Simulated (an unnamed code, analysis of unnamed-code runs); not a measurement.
## Hyperfine coupling of the V_K centre in BaF2 (r2SCAN)

Subject: V_K centre in BaF2. Wanted: its hyperfine coupling, in one set-up (r2SCAN, 96-site cell, r2SCAN lattice, 500 eV, k: the single point 1/4 1/4 1/4 then 2x2x2 shifted 0.5 0.5 0.5). The model is a cell of 96 host atoms. The isotropic coupling follows from the spin density at the nucleus, the nuclear g-factor and the total spin. A meta-GGA costs about twice a GGA and mends lattice constants and part of the gap.

Measured beforehand: 19F of the F2- molecule, contact part, printed as 269 G: 753.9 MHz, by EPR (spin resonance) (quoted in “Geometry and charge distribution of H centres in the fluorite structure”, 1981, S Parker, K S Song, C R A Catlow and A M Stoneham, quoting earlier work (1974)). The calculation is set beside it at the end.

Program: the unnamed code. Level of theory: plane-wave PAW DFT, r2SCAN; relaxation of all atoms of a defect supercell. Results are calculated unless marked as measured.

**1. The structure**

The cell holds 96 atoms: 32 Ba and 64 F. Cell: a = 12.389 Å, b = 12.389 Å, c = 12.389 Å, α = 90.0°, β = 90.0°, γ = 90.0°. It derives from BaF2 (space group Fm-3m). Nearest the centre at fractional (0.250, 0.375, 0.375): F6 at 0.97 Å, F12 at 0.97 Å, Ba16 at 2.19 Å, Ba27 at 2.19 Å, F22 at 3.46 Å, F31 at 3.46 Å, F20 at 3.46 Å, F33 at 3.46 Å. The cell carries charge +1.

The host's primitive cell comes from a first run (plane-wave PAW DFT, r2SCAN; relaxation of the host's cell and atoms): vectors of 4.380, 4.380 and 4.380 Å. That is 19.81 Å³ an atom, 0.3 % under the diffraction cell's volume. The supercell is built on it.

**2. Relaxation, charge +1**

Every later number rests on the structure around the defect, so the atoms are relaxed at the host's lattice first.

Input file relax/input.yaml:

```yaml
relax:
  f_tol: 0.02
  max_steps: 80
  escape_saddle: false
crystal:
  lattice:
    - [12.38923603, 0.0, 0.0]
    - [0.0, 12.38923603, 0.0]
    - [0.0, 0.0, 12.38923603]
  atoms:
    - { symbol: Ba, position: [0.0, 0.0, 0.0] }
    - { symbol: Ba, position: [0.0, 0.25, 0.25] }
    - { symbol: Ba, position: [0.25, 0.0, 0.25] }
    - { symbol: Ba, position: [0.25, 0.25, 0.0] }
    - { symbol: F, position: [0.125, 0.125, 0.125] }
    - { symbol: F, position: [0.171411256, 0.375, 0.375] }
    - { symbol: F, position: [0.375, 0.125, 0.375] }
    - { symbol: F, position: [0.375, 0.375, 0.125] }
    - { symbol: F, position: [0.125, 0.125, 0.375] }
    - { symbol: F, position: [0.125, 0.375, 0.125] }
    - { symbol: F, position: [0.375, 0.125, 0.125] }
    - { symbol: F, position: [0.328588744, 0.375, 0.375] }
    - { symbol: Ba, position: [0.0, 0.0, 0.5] }
    - { symbol: Ba, position: [0.0, 0.25, 0.75] }
[... 1 atom line left out ...]
    - { symbol: Ba, position: [0.25, 0.25, 0.5] }
    - { symbol: F, position: [0.125, 0.125, 0.625] }
[... 2 atom lines left out ...]
    - { symbol: F, position: [0.375, 0.375, 0.625] }
[... 1 atom line left out ...]
    - { symbol: F, position: [0.125, 0.375, 0.625] }
    - { symbol: F, position: [0.375, 0.125, 0.625] }
[... 1 atom line left out ...]
    - { symbol: Ba, position: [0.0, 0.5, 0.0] }
    - { symbol: Ba, position: [0.0, 0.75, 0.25] }
    - { symbol: Ba, position: [0.25, 0.5, 0.25] }
[... 1 atom line left out ...]
    - { symbol: F, position: [0.125, 0.625, 0.125] }
[... 1 atom line left out ...]
    - { symbol: F, position: [0.375, 0.625, 0.375] }
[... 1 atom line left out ...]
    - { symbol: F, position: [0.125, 0.625, 0.375] }
[... 1 atom line left out ...]
    - { symbol: F, position: [0.375, 0.625, 0.125] }
[... 1 atom line left out ...]
    - { symbol: Ba, position: [0.0, 0.5, 0.5] }
[... 1 atom line left out ...]
    - { symbol: Ba, position: [0.25, 0.5, 0.75] }
    - { symbol: Ba, position: [0.25, 0.75, 0.5] }
    - { symbol: F, position: [0.125, 0.625, 0.625] }
[... 5 atom lines left out ...]
    - { symbol: F, position: [0.375, 0.625, 0.625] }
[... 2 atom lines left out ...]
    - { symbol: Ba, position: [0.5, 0.25, 0.25] }
[... 3 atom lines left out ...]
    - { symbol: F, position: [0.625, 0.375, 0.375] }
    - { symbol: F, position: [0.875, 0.125, 0.375] }
    - { symbol: F, position: [0.875, 0.375, 0.125] }
    - { symbol: F, position: [0.625, 0.125, 0.375] }
    - { symbol: F, position: [0.625, 0.375, 0.125] }
[... 1 atom line left out ...]
    - { symbol: F, position: [0.875, 0.375, 0.375] }
    - { symbol: Ba, position: [0.5, 0.0, 0.5] }
    - { symbol: Ba, position: [0.5, 0.25, 0.75] }
[... 5 atom lines left out ...]
    - { symbol: F, position: [0.875, 0.375, 0.625] }
[... 1 atom line left out ...]
    - { symbol: F, position: [0.625, 0.375, 0.625] }
[... 2 atom lines left out ...]
    - { symbol: Ba, position: [0.5, 0.5, 0.0] }
[... 5 atom lines left out ...]
    - { symbol: F, position: [0.875, 0.625, 0.375] }
[... 1 atom line left out ...]
    - { symbol: F, position: [0.625, 0.625, 0.375] }
[... 3 atom lines left out ...]
    - { symbol: Ba, position: [0.5, 0.5, 0.5] }
[... 10 atom lines left out ...]
    - { symbol: F, position: [0.875, 0.875, 0.875] }
total_charge: 1
basis:
  ecutwfc: 500
  xc_grid: 2
hamiltonian:
  xc: r2scan
kpoints:
  mp_grid: { grid: [1, 1, 1], shift: [0.25, 0.25, 0.25] }
magnetization:
  spin_polarized: true
  initial_magnetization: 1
  spin_locking: { lock_magnetization: hard }
scf:
  occupations: { method: fermi_dirac, width: 0.01 }
  max_iter: 120
output:
  forces: true
checkpoint:
  write: "../relax.run"
  compress: false
  write_wavefunctions: true
  write_every: 100000
```

Run with:

```console
$ dft run input.yaml --threads 4 --pin off --max-ram 7536MiB --backend cpu --events-out ev --progress --plain --runs-dir out
```

Numbers of over 12 decimals in the logs are rounded to 6 here.

What it wrote:

```text
[... repeated set-up lines and file paths are left out, and long positions are rounded to six places ...]
Warning: This run holds its total moment fixed (magnetization.spin_locking.lock_magnetization: hard) and mixes its density by anderson or broyden (scf.mixing.algorithm, typed or taken by auto). [...]
Engine: dft, aarch64-unknown-linux-gnu
Pseudopotentials: kind: paw
Pseudopotential: Ba, paw, valence charge 10, recommended cutoff 500 eV (meta_gga), Ba.paw
Pseudopotential: F, paw, valence charge 7, recommended cutoff 500 eV (meta_gga), F.paw
Functional definition: r2SCAN
  parameter k0 = 0.174
  parameter k1 = 0.065
  parameter a1 = 4.9479
  exchange = r2scan_x(k0 = k0, k1 = k1, a1 = a1)
  correlation = r2scan_c
Crystal: 96 atoms, lattice volume = 1901.663 Å³
Basis set: ecut = 500 eV, 48489 PW (Γ), exchange–correlation on 192×192×192 points (8 copies of the dense FFT grid, shifted against one another)
Bands: 480, of which v1, the nominal top of the filled ones, is band 384 counted from 1 (383 counted from 0)
Symmetry: 4 space group operations
k-points: 1
Non-local potential: Ba, projectors of the file, l = 0: 3, l = 1: 2, l = 2: 2, l = 3: 2
Non-local potential: F, projectors of the file, l = 0: 2, l = 1: 2, l = 2: 1
PAW form: soft (Blöchl's): semilocal exchange-correlation on the pseudo side does not see the compensation charge
PAW frozen core: Ba, regenerated for the run's functional (the file was generated under x = pbe(κ = 0.804, μ = 0.219515), c = pbe(β = 0.066725))
PAW frozen core: F, regenerated for the run's functional (the file was generated under x = pbe(κ = 0.804, μ = 0.219515), c = pbe(β = 0.066725))
PAW one-centre angular grid: Ba, 302 points (default); XC on 160 Gauss nodes
PAW one-centre angular grid: F, 302 points (default); XC on 160 Gauss nodes
Initial density: superposition of atomic densities (chi_scale 0.1, normalization cell, long waves kept (reshape's long-wave potential 0.08 eV rms))
Starting moments: Σ|m| = 1 μB on 96 of 96 sites
Initial wavefunctions: pseudopotential atomic-orbital guess
Functional: x = r2scan, c = r2scan; τ floored in thin density (d = 2e-4 eV/Å³)
SCF iter   1: F=—  HF=-242970.721284 eV  |F-HF|=—  |Δ(HF+E_count)|=         —  Δρ=6.01e-2 (↑5.78e-2 ↓6.01e-2)  dr2=2.36e2  dr2_τ=6.67e-1  dr2_m=8.34e-1  M=1.000 μB ∫|m|=1.151 μB  β_m=1.20  ethr=3.10e-3  ⟨swp⟩=7.0  Hψ=4536  notcnv=0  defer=132
preconditioner: auto → Resta (q_TF=auto, 2.345 Å⁻¹)  ε∞=4.1  [insulator: Δε(μ)=1.331 eV  Ē_g=11.615 eV  σ=0.010 eV  W_gap=1.00  n_scr=436 (ndim 8)  ℏωp=20.4 eV  f_vac=0.000  D(μ)=0.00/eV (n_scr^D=0)  ε∞_Penn≈4.1]
spin=Collinear: Resta preconditioning applied to the charge; magnetization (m = ρ↑ − ρ↓) channel mixes plain (no charge-response kernel on spin).
SCF iter   2: F=—  HF=-242917.550218 eV  |F-HF|=—  |Δ(HF+E_count)|=    5.32e1  Δρ=1.99e-2 (↑1.97e-2 ↓1.99e-2)  dr2=4.99e1  dr2_τ=7.33e-1  dr2_m=5.86e-3  M=1.000 μB ∫|m|=1.163 μB  β_m=1.20  ethr=3.10e-3  ⟨swp⟩=5.0  Hψ=2221  notcnv=0  defer=182  κ⁻¹=1.0e0(r=1)
SCF iter   3: F=—  HF=-242906.981576 eV  |F-HF|=—  |Δ(HF+E_count)|=    1.06e1  Δρ=1.03e-2 (↑1.03e-2 ↓1.03e-2)  dr2=1.75e1  dr2_τ=3.28e-2  dr2_m=2.19e-3  M=1.000 μB ∫|m|=1.146 μB  β_m=1.20  ethr=3.10e-3  ⟨swp⟩=3.0  Hψ=1669  notcnv=0  defer=182  κ⁻¹=2.6e-2(r=2)
SCF iter   4: F=—  HF=-242904.695010 eV  |F-HF|=—  |Δ(HF+E_count)|=    2.29e0  Δρ=1.74e-2 (↑5.08e-3 ↓1.74e-2)  dr2=8.83e0  dr2_τ=1.19e-1  dr2_m=1.23e0  M=1.000 μB ∫|m|=1.277 μB  β_m=1.20  ethr=2.28e-3  ⟨swp⟩=5.0  Hψ=1710  notcnv=0  defer=180  κ⁻¹=1.8e-2(r=3)
SCF iter   5: F=—  HF=-242904.305292 eV  |F-HF|=—  |Δ(HF+E_count)|=   3.90e-1  Δρ=1.09e-2 (↑4.65e-3 ↓1.09e-2)  dr2=5.58e0  dr2_τ=3.83e-2  dr2_m=2.72e-1  M=1.000 μB ∫|m|=1.218 μB  β_m=1.20  ethr=1.15e-3  ⟨swp⟩=2.0  Hψ=1851  notcnv=0  defer=180  κ⁻¹=6.4e-3(r=4)
SCF iter   6: F=—  HF=-242904.122036 eV  |F-HF|=—  |Δ(HF+E_count)|=   1.83e-1  Δρ=1.04e-2 (↑3.52e-3 ↓1.04e-2)  dr2=2.73e0  dr2_τ=7.28e-2  dr2_m=5.82e-1  M=1.000 μB ∫|m|=1.228 μB  β_m=1.20  ethr=7.27e-4  ⟨swp⟩=4.0  Hψ=1833  notcnv=0  defer=180  κ⁻¹=6.4e-3(r=5)
SCF iter   7: F=—  HF=-242904.086239 eV  |F-HF|=—  |Δ(HF+E_count)|=   3.58e-2  Δρ=7.66e-3 (↑2.26e-3 ↓7.66e-3)  dr2=1.55e0  dr2_τ=2.95e-2  dr2_m=2.35e-1  M=1.000 μB ∫|m|=1.174 μB  β_m=1.20  ethr=3.56e-4  ⟨swp⟩=3.0  Hψ=1862  notcnv=0  defer=180  κ⁻¹=1.6e-3(r=6)
SCF iter   8: F=—  HF=-242904.103720 eV  |F-HF|=—  |Δ(HF+E_count)|=   1.75e-2  Δρ=1.08e-2 (↑1.65e-3 ↓1.08e-2)  dr2=3.12e0  dr2_τ=4.25e-2  dr2_m=4.89e-1  M=1.000 μB ∫|m|=1.211 μB  β_m=1.20  ethr=2.02e-4  ⟨swp⟩=5.0  Hψ=1549  notcnv=0  defer=180  κ⁻¹=6.3e-4(r=7)
SCF iter   9: F=—  HF=-242904.222113 eV  |F-HF|=—  |Δ(HF+E_count)|=   1.18e-1  Δρ=6.36e-3 (↑8.42e-4 ↓6.36e-3)  dr2=1.02e0  dr2_τ=1.33e-2  dr2_m=1.71e-1  M=1.000 μB ∫|m|=1.175 μB  β_m=1.20  ethr=2.02e-4  ⟨swp⟩=4.0  Hψ=1677  notcnv=0  defer=180  κ⁻¹=4.0e-4(r=8)
SCF iter  10: F=—  HF=-242904.224259 eV  |F-HF|=—  |Δ(HF+E_count)|=   2.15e-3  Δρ=4.69e-3 (↑4.22e-4 ↓4.69e-3)  dr2=6.01e-1  dr2_τ=7.55e-3  dr2_m=9.12e-2  M=1.000 μB ∫|m|=1.154 μB  β_m=1.20  ethr=1.34e-4  ⟨swp⟩=2.5  Hψ=1500  notcnv=0  defer=180  κ⁻¹=1.0e-4(r=8)
SCF iter  11: F=—  HF=-242904.218329 eV  |F-HF|=—  |Δ(HF+E_count)|=   5.93e-3  Δρ=2.94e-3 (↑2.70e-4 ↓2.94e-3)  dr2=2.27e-1  dr2_τ=3.35e-3  dr2_m=3.67e-2  M=1.000 μB ∫|m|=1.108 μB  β_m=1.20  ethr=7.84e-5  ⟨swp⟩=3.5  Hψ=1154  notcnv=0  defer=180  κ⁻¹=1.1e-4(r=8)
SCF iter  12: F=—  HF=-242904.225329 eV  |F-HF|=—  |Δ(HF+E_count)|=   7.00e-3  Δρ=4.03e-3 (↑2.11e-4 ↓4.03e-3)  dr2=4.25e-1  dr2_τ=5.76e-3  dr2_m=7.00e-2  M=1.000 μB ∫|m|=1.137 μB  β_m=1.20  ethr=2.95e-5  ⟨swp⟩=2.5  Hψ=1339  notcnv=0  defer=180  κ⁻¹=4.8e-5(r=8)
SCF iter  13: F=—  HF=-242904.221352 eV  |F-HF|=—  |Δ(HF+E_count)|=   3.98e-3  Δρ=9.95e-4 (↑1.25e-4 ↓9.95e-4)  dr2=2.41e-2  dr2_τ=3.58e-4  dr2_m=4.13e-3  M=1.000 μB ∫|m|=1.103 μB  β_m=1.20  ethr=2.95e-5  ⟨swp⟩=4.0  Hψ=1003  notcnv=0  defer=180  κ⁻¹=1.6e-5(r=8)
SCF iter  14: F=—  HF=-242904.224836 eV  |F-HF|=—  |Δ(HF+E_count)|=   3.48e-3  Δρ=3.04e-3 (↑9.34e-5 ↓3.04e-3)  dr2=2.37e-1  dr2_τ=3.28e-3  dr2_m=4.01e-2  M=1.000 μB ∫|m|=1.120 μB  β_m=1.20  ethr=3.15e-6  ⟨swp⟩=3.0  Hψ=1503  notcnv=0  defer=180  κ⁻¹=1.3e-5(r=8)
SCF iter  15: F=—  HF=-242904.223565 eV  |F-HF|=—  |Δ(HF+E_count)|=   1.27e-3  Δρ=2.38e-3 (↑4.15e-5 ↓2.38e-3)  dr2=1.47e-1  dr2_τ=1.95e-3  dr2_m=2.45e-2  M=1.000 μB ∫|m|=1.105 μB  β_m=1.20  ethr=3.15e-6  ⟨swp⟩=3.5  Hψ=1512  notcnv=0  defer=180  κ⁻¹=3.0e-6(r=8)
[...]
[... the SCF cycles and remarks between the steps are left out from here to the last step ...]
relax step   2: F+E_penalty+E_count = -242905.27850470 eV  Δ(F+E_penalty+E_count) = -1.056e0 eV  max|allowed force component| = 2.730e-1 eV/Å  Δτ_max = 0.1985 Å  (11 SCF iters, dr2 threshold 1.00e-4 eV, accepted)
relax step   3: F+E_penalty+E_count = -242905.22891065 eV  Δ(F+E_penalty+E_count) = +4.959e-2 eV  max|allowed force component| = 2.629e-1 eV/Å  Δτ_max = 0.1392 Å  (9 SCF iters, dr2 threshold 4.66e-6 eV, rejected (line search))
relax step   4: F+E_penalty+E_count = -242905.39292362 eV  Δ(F+E_penalty+E_count) = -1.144e-1 eV  max|allowed force component| = 8.055e-2 eV/Å  Δτ_max = 0.0664 Å  (13 SCF iters, accepted)
relax step   5: F+E_penalty+E_count = -242905.41076027 eV  Δ(F+E_penalty+E_count) = -1.784e-2 eV  max|allowed force component| = 1.337e-1 eV/Å  Δτ_max = 0.0410 Å  (10 SCF iters, dr2 threshold 4.06e-7 eV, accepted)
relax step   6: F+E_penalty+E_count = -242905.41377739 eV  Δ(F+E_penalty+E_count) = -3.017e-3 eV  max|allowed force component| = 9.662e-2 eV/Å  Δτ_max = 0.0092 Å  (7 SCF iters, dr2 threshold 1.56e-6 eV, accepted)
relax step   7: F+E_penalty+E_count = -242905.41517876 eV  Δ(F+E_penalty+E_count) = -1.401e-3 eV  max|allowed force component| = 4.727e-2 eV/Å  Δτ_max = 0.0142 Å  (6 SCF iters, dr2 threshold 4.87e-6 eV, accepted)
relax step   8: F+E_penalty+E_count = -242905.41590396 eV  Δ(F+E_penalty+E_count) = -7.252e-4 eV  max|allowed force component| = 1.331e-2 eV/Å  Δτ_max = 0.0088 Å  (7 SCF iters, dr2 threshold 5.35e-7 eV, accepted)
iter 1 solved again at ethr=2.14e-11 eV; its pass at ethr=3.10e-3 eV (dr2=1.64e-7 eV) is discarded
SCF iter   1: F=—  HF=-242905.415904 eV  |F-HF|=—  |Δ(HF+E_count)|=         —  Δρ=1.93e-6 (↑1.91e-6 ↓1.93e-6)  dr2=1.64e-7  dr2_τ=5.30e-9  dr2_m=4.06e-10  M=1.000 μB ∫|m|=1.112 μB  β_m=1.20  ethr=2.14e-11  ⟨swp⟩=1.0  Hψ=2662  notcnv=0  defer=178
SCF iter   2: F=-242905.415904 eV  HF=-242905.415904 eV  |F-HF|=6.64e-8  |Δ(HF+E_count)|=   4.67e-8  Δρ=1.41e-6 (↑1.39e-6 ↓1.41e-6)  dr2=9.46e-8  dr2_τ=2.74e-9  dr2_m=2.55e-11  M=1.000 μB ∫|m|=1.112 μB  ethr=1.30e-11  ⟨swp⟩=2.0  Hψ=1934  notcnv=0
SCF 9 converged in 2 iterations: F = -242905.415904 eV  dr2 = 9.46e-8
relax step   9: F+E_penalty+E_count = -242905.41590398 eV  Δ(F+E_penalty+E_count) = -1.266e-8 eV  max|allowed force component| = 1.325e-2 eV/Å  Δτ_max = 0.0000 Å  (2 SCF iters, accepted)
NSCF: frozen V_eff on 1 k-points
the band table was solved once a step of the walk had ended and its energy, with any forces and stress, was formed, with the checks that follow a solve (3496 applications of the Hamiltonian). They found nothing against the state; [...]
iter 1 solved again at ethr=1.23e-11 eV; its pass at ethr=3.10e-3 eV (dr2=9.45e-8 eV) is discarded
SCF iter   1: F=—  HF=-242905.415904 eV  |F-HF|=—  |Δ(HF+E_count)|=         —  Δρ=1.41e-6 (↑1.39e-6 ↓1.41e-6)  dr2=9.44e-8  dr2_τ=2.74e-9  dr2_m=2.56e-11  M=1.000 μB ∫|m|=1.112 μB  β_m=1.20  ethr=1.23e-11  ⟨swp⟩=1.0  Hψ=2662  notcnv=0
SCF iter   2: F=-242905.415904 eV  HF=-242905.415904 eV  |F-HF|=4.26e-8  |Δ(HF+E_count)|=   2.97e-8  Δρ=1.04e-6 (↑1.04e-6 ↓1.04e-6)  dr2=5.71e-8  dr2_τ=1.47e-9  dr2_m=8.51e-12  M=1.000 μB ∫|m|=1.112 μB  ethr=1.23e-11  ⟨swp⟩=3.0  Hψ=1741  notcnv=0
SCF 10 converged in 2 iterations: F = -242905.415904 eV  dr2 = 5.71e-8
NSCF: frozen V_eff on 1 k-points
the band table was solved once a step of the walk had ended and its energy, with any forces and stress, was formed, with the checks that follow a solve (2635 applications of the Hamiltonian). They found nothing against the state; [...]
SCF converged after 2 iterations
Stability not checked: this state was not tested for a lower state beside it, because the mixer in use, unlike msr1, does not test its closes by its own steps (another_mixer; see scf.mixing.algorithm and scf.lower_state_search)
Magnetization: 1.0000 μB (384.0000 up, 383.0000 down)
Absolute magnetization: 1.1137 μB (∫|ρ↑−ρ↓|, with the PAW one-centre terms)
Spin contamination: 0.0052 ħ² per cell (⟨S²⟩ above its minimum at these occupations)
Per-site moments (μB) at R_I (Å): [(6.1761302696448695e-6, 1.101725), (0.00146757, 1.075231), (4.561004812822359e-5, 1.101761), [... 93 left out ...]
Free energy (F): -242905.415904 eV
Harris-Foulkes:  -242905.415904 eV  (|F-HF|=4.26e-8)
Internal energy: -242905.415904 eV  (E = F + TS)
E sigma→0 (E₀):  -242905.415904 eV
Fermi energy:    2.939471 (↑ 6.507161, ↓ 2.936069) eV
--- Per-component energies (eV) ---
  E_band       = -3840.021717
  E_kinetic    = 18771.737742
  E_local      = -49731.608321  (includes V_loc(G=0)·N_el)
  E_nonlocal   = 6432.439052
  E_hartree    = 18855.400330
  E_xc         = -10165.664036
  E_vxc        = -12259.717940  (∫ρ·V_xc dr)
  E_paw        = -181030.852719  (= ΣΔE_a)
  E_vpaw       = -5553.047629  (= ΣTr[D̂ρ^β])
  E_aug_tail   = 0.066583  (compensation charges beyond the density's cutoff)
  E_vtau       = 789.307454  (kinetic-family band-sum trace: ∫τ·v_τ [+ j·A + Jᵃ·Aᵃ] dr)
  E_ewald      = -46037.178785
  E_core_change = 0.244251  (= ΣΔE_core)
  E_smearing   = -0.000000  (= −TS)
  E_closure    = -0.000000  (closes the sum)
  E_deformation_potential = 14.839655  (in the stress; not in F)
  Σ components = -242905.415904   (vs F -242905.415904, Δ=0.00e0)
--- Forces (eV/Å), atoms counted from 1 ---
  atom   1  Ba    -0.00168105    -0.00014984    -0.00014984
  atom   2  Ba    -0.00411860    -0.00148619    -0.00148619
  [... 3 atoms left out ...]
  atom   6  F     -0.01320164    -0.00011552    -0.00011552
  [... 2 atoms left out ...]
  atom   9  F      0.00147059     0.00099309    -0.00155998
  atom  10  F      0.00147059    -0.00155998     0.00099309
  [... 1 atom left out ...]
  atom  12  F      0.01320164     0.00011552     0.00011552
  [... 3 atoms left out ...]
  atom  16  Ba     0.00000000    -0.00246108     0.00246108
  [... 3 atoms left out ...]
  atom  20  F     -0.00147059     0.00155998    -0.00099309
  [... 1 atom left out ...]
  atom  22  F      0.00152763     0.00159402    -0.00114207
  [... 4 atoms left out ...]
  atom  27  Ba     0.00000000     0.00246108    -0.00246108
  [... 3 atoms left out ...]
  atom  31  F     -0.00147059    -0.00099309     0.00155998
  [... 1 atom left out ...]
  atom  33  F      0.00152763    -0.00114207     0.00159402
  [... 63 atoms left out ...]
  max |Σ_I F_I| component: 8.67e-18 eV/Å
--- Band table (eV) ---
  k-point 0 ↑: bands = ["-21.1074", "-20.8624", "-20.8291", "-20.8129", [... 472 left out ...] "13.3655", "13.4404", "13.4587", "13.4730"]
  k-point 0 ↓: bands = ["-20.9244", "-20.8466", "-20.8256", "-20.7974", [... 472 left out ...] "13.3680", "13.4465", "13.4614", "13.4777"]
--- Relaxed structure (9 steps of the walk, 8 accepted, 0 SCFs on fresh bases) ---
  F+E_penalty+E_count = -242905.41590398 eV   max|allowed force component| = 1.325e-2 eV/Å
  atoms:
    - { symbol: Ba, position: [-0.000243, -0.000235, -0.000235] }
    - { symbol: Ba, position: [-0.000573, 0.246338, 0.246338] }
    [... 3 atoms left out ...]
    - { symbol: F, position: [0.168016, 0.374999, 0.374999] }
    [... 2 atoms left out ...]
    - { symbol: F, position: [0.123761, 0.128278, 0.378777] }
    - { symbol: F, position: [0.123761, 0.378777, 0.128278] }
    [... 1 atom left out ...]
    - { symbol: F, position: [0.331984, 0.375001, 0.375001] }
    [... 3 atoms left out ...]
    - { symbol: Ba, position: [0.25, 0.232779, 0.517221] }
    [... 3 atoms left out ...]
    - { symbol: F, position: [0.376239, 0.371223, 0.621722] }
    [... 1 atom left out ...]
    - { symbol: F, position: [0.123762, 0.371224, 0.621731] }
    [... 4 atoms left out ...]
    - { symbol: Ba, position: [0.25, 0.517221, 0.232779] }
    [... 3 atoms left out ...]
    - { symbol: F, position: [0.376239, 0.621722, 0.371223] }
    [... 1 atom left out ...]
    - { symbol: F, position: [0.123762, 0.621731, 0.371224] }
    [... 63 atoms left out ...]
```

Elapsed: 23 min, on 4 threads of Arm Neoverse V1, shared host; peak memory 7.1 GiB.

[end of part 1 of 2]

[Logs are printed without paths, hosts, clocks, repeated set-up lines and the standing remarks that a program may print on its own settings, such as how far it seeks lower states.]

[Hosts, paths, dates, database ids (printed as entryN), source tags and the programs' standing remarks are cut or masked in the printed files.]

[For some hosts the program warned that the k-mesh of the response run may be too coarse for force constants and the static dielectric constant; such warnings are not shown here.]
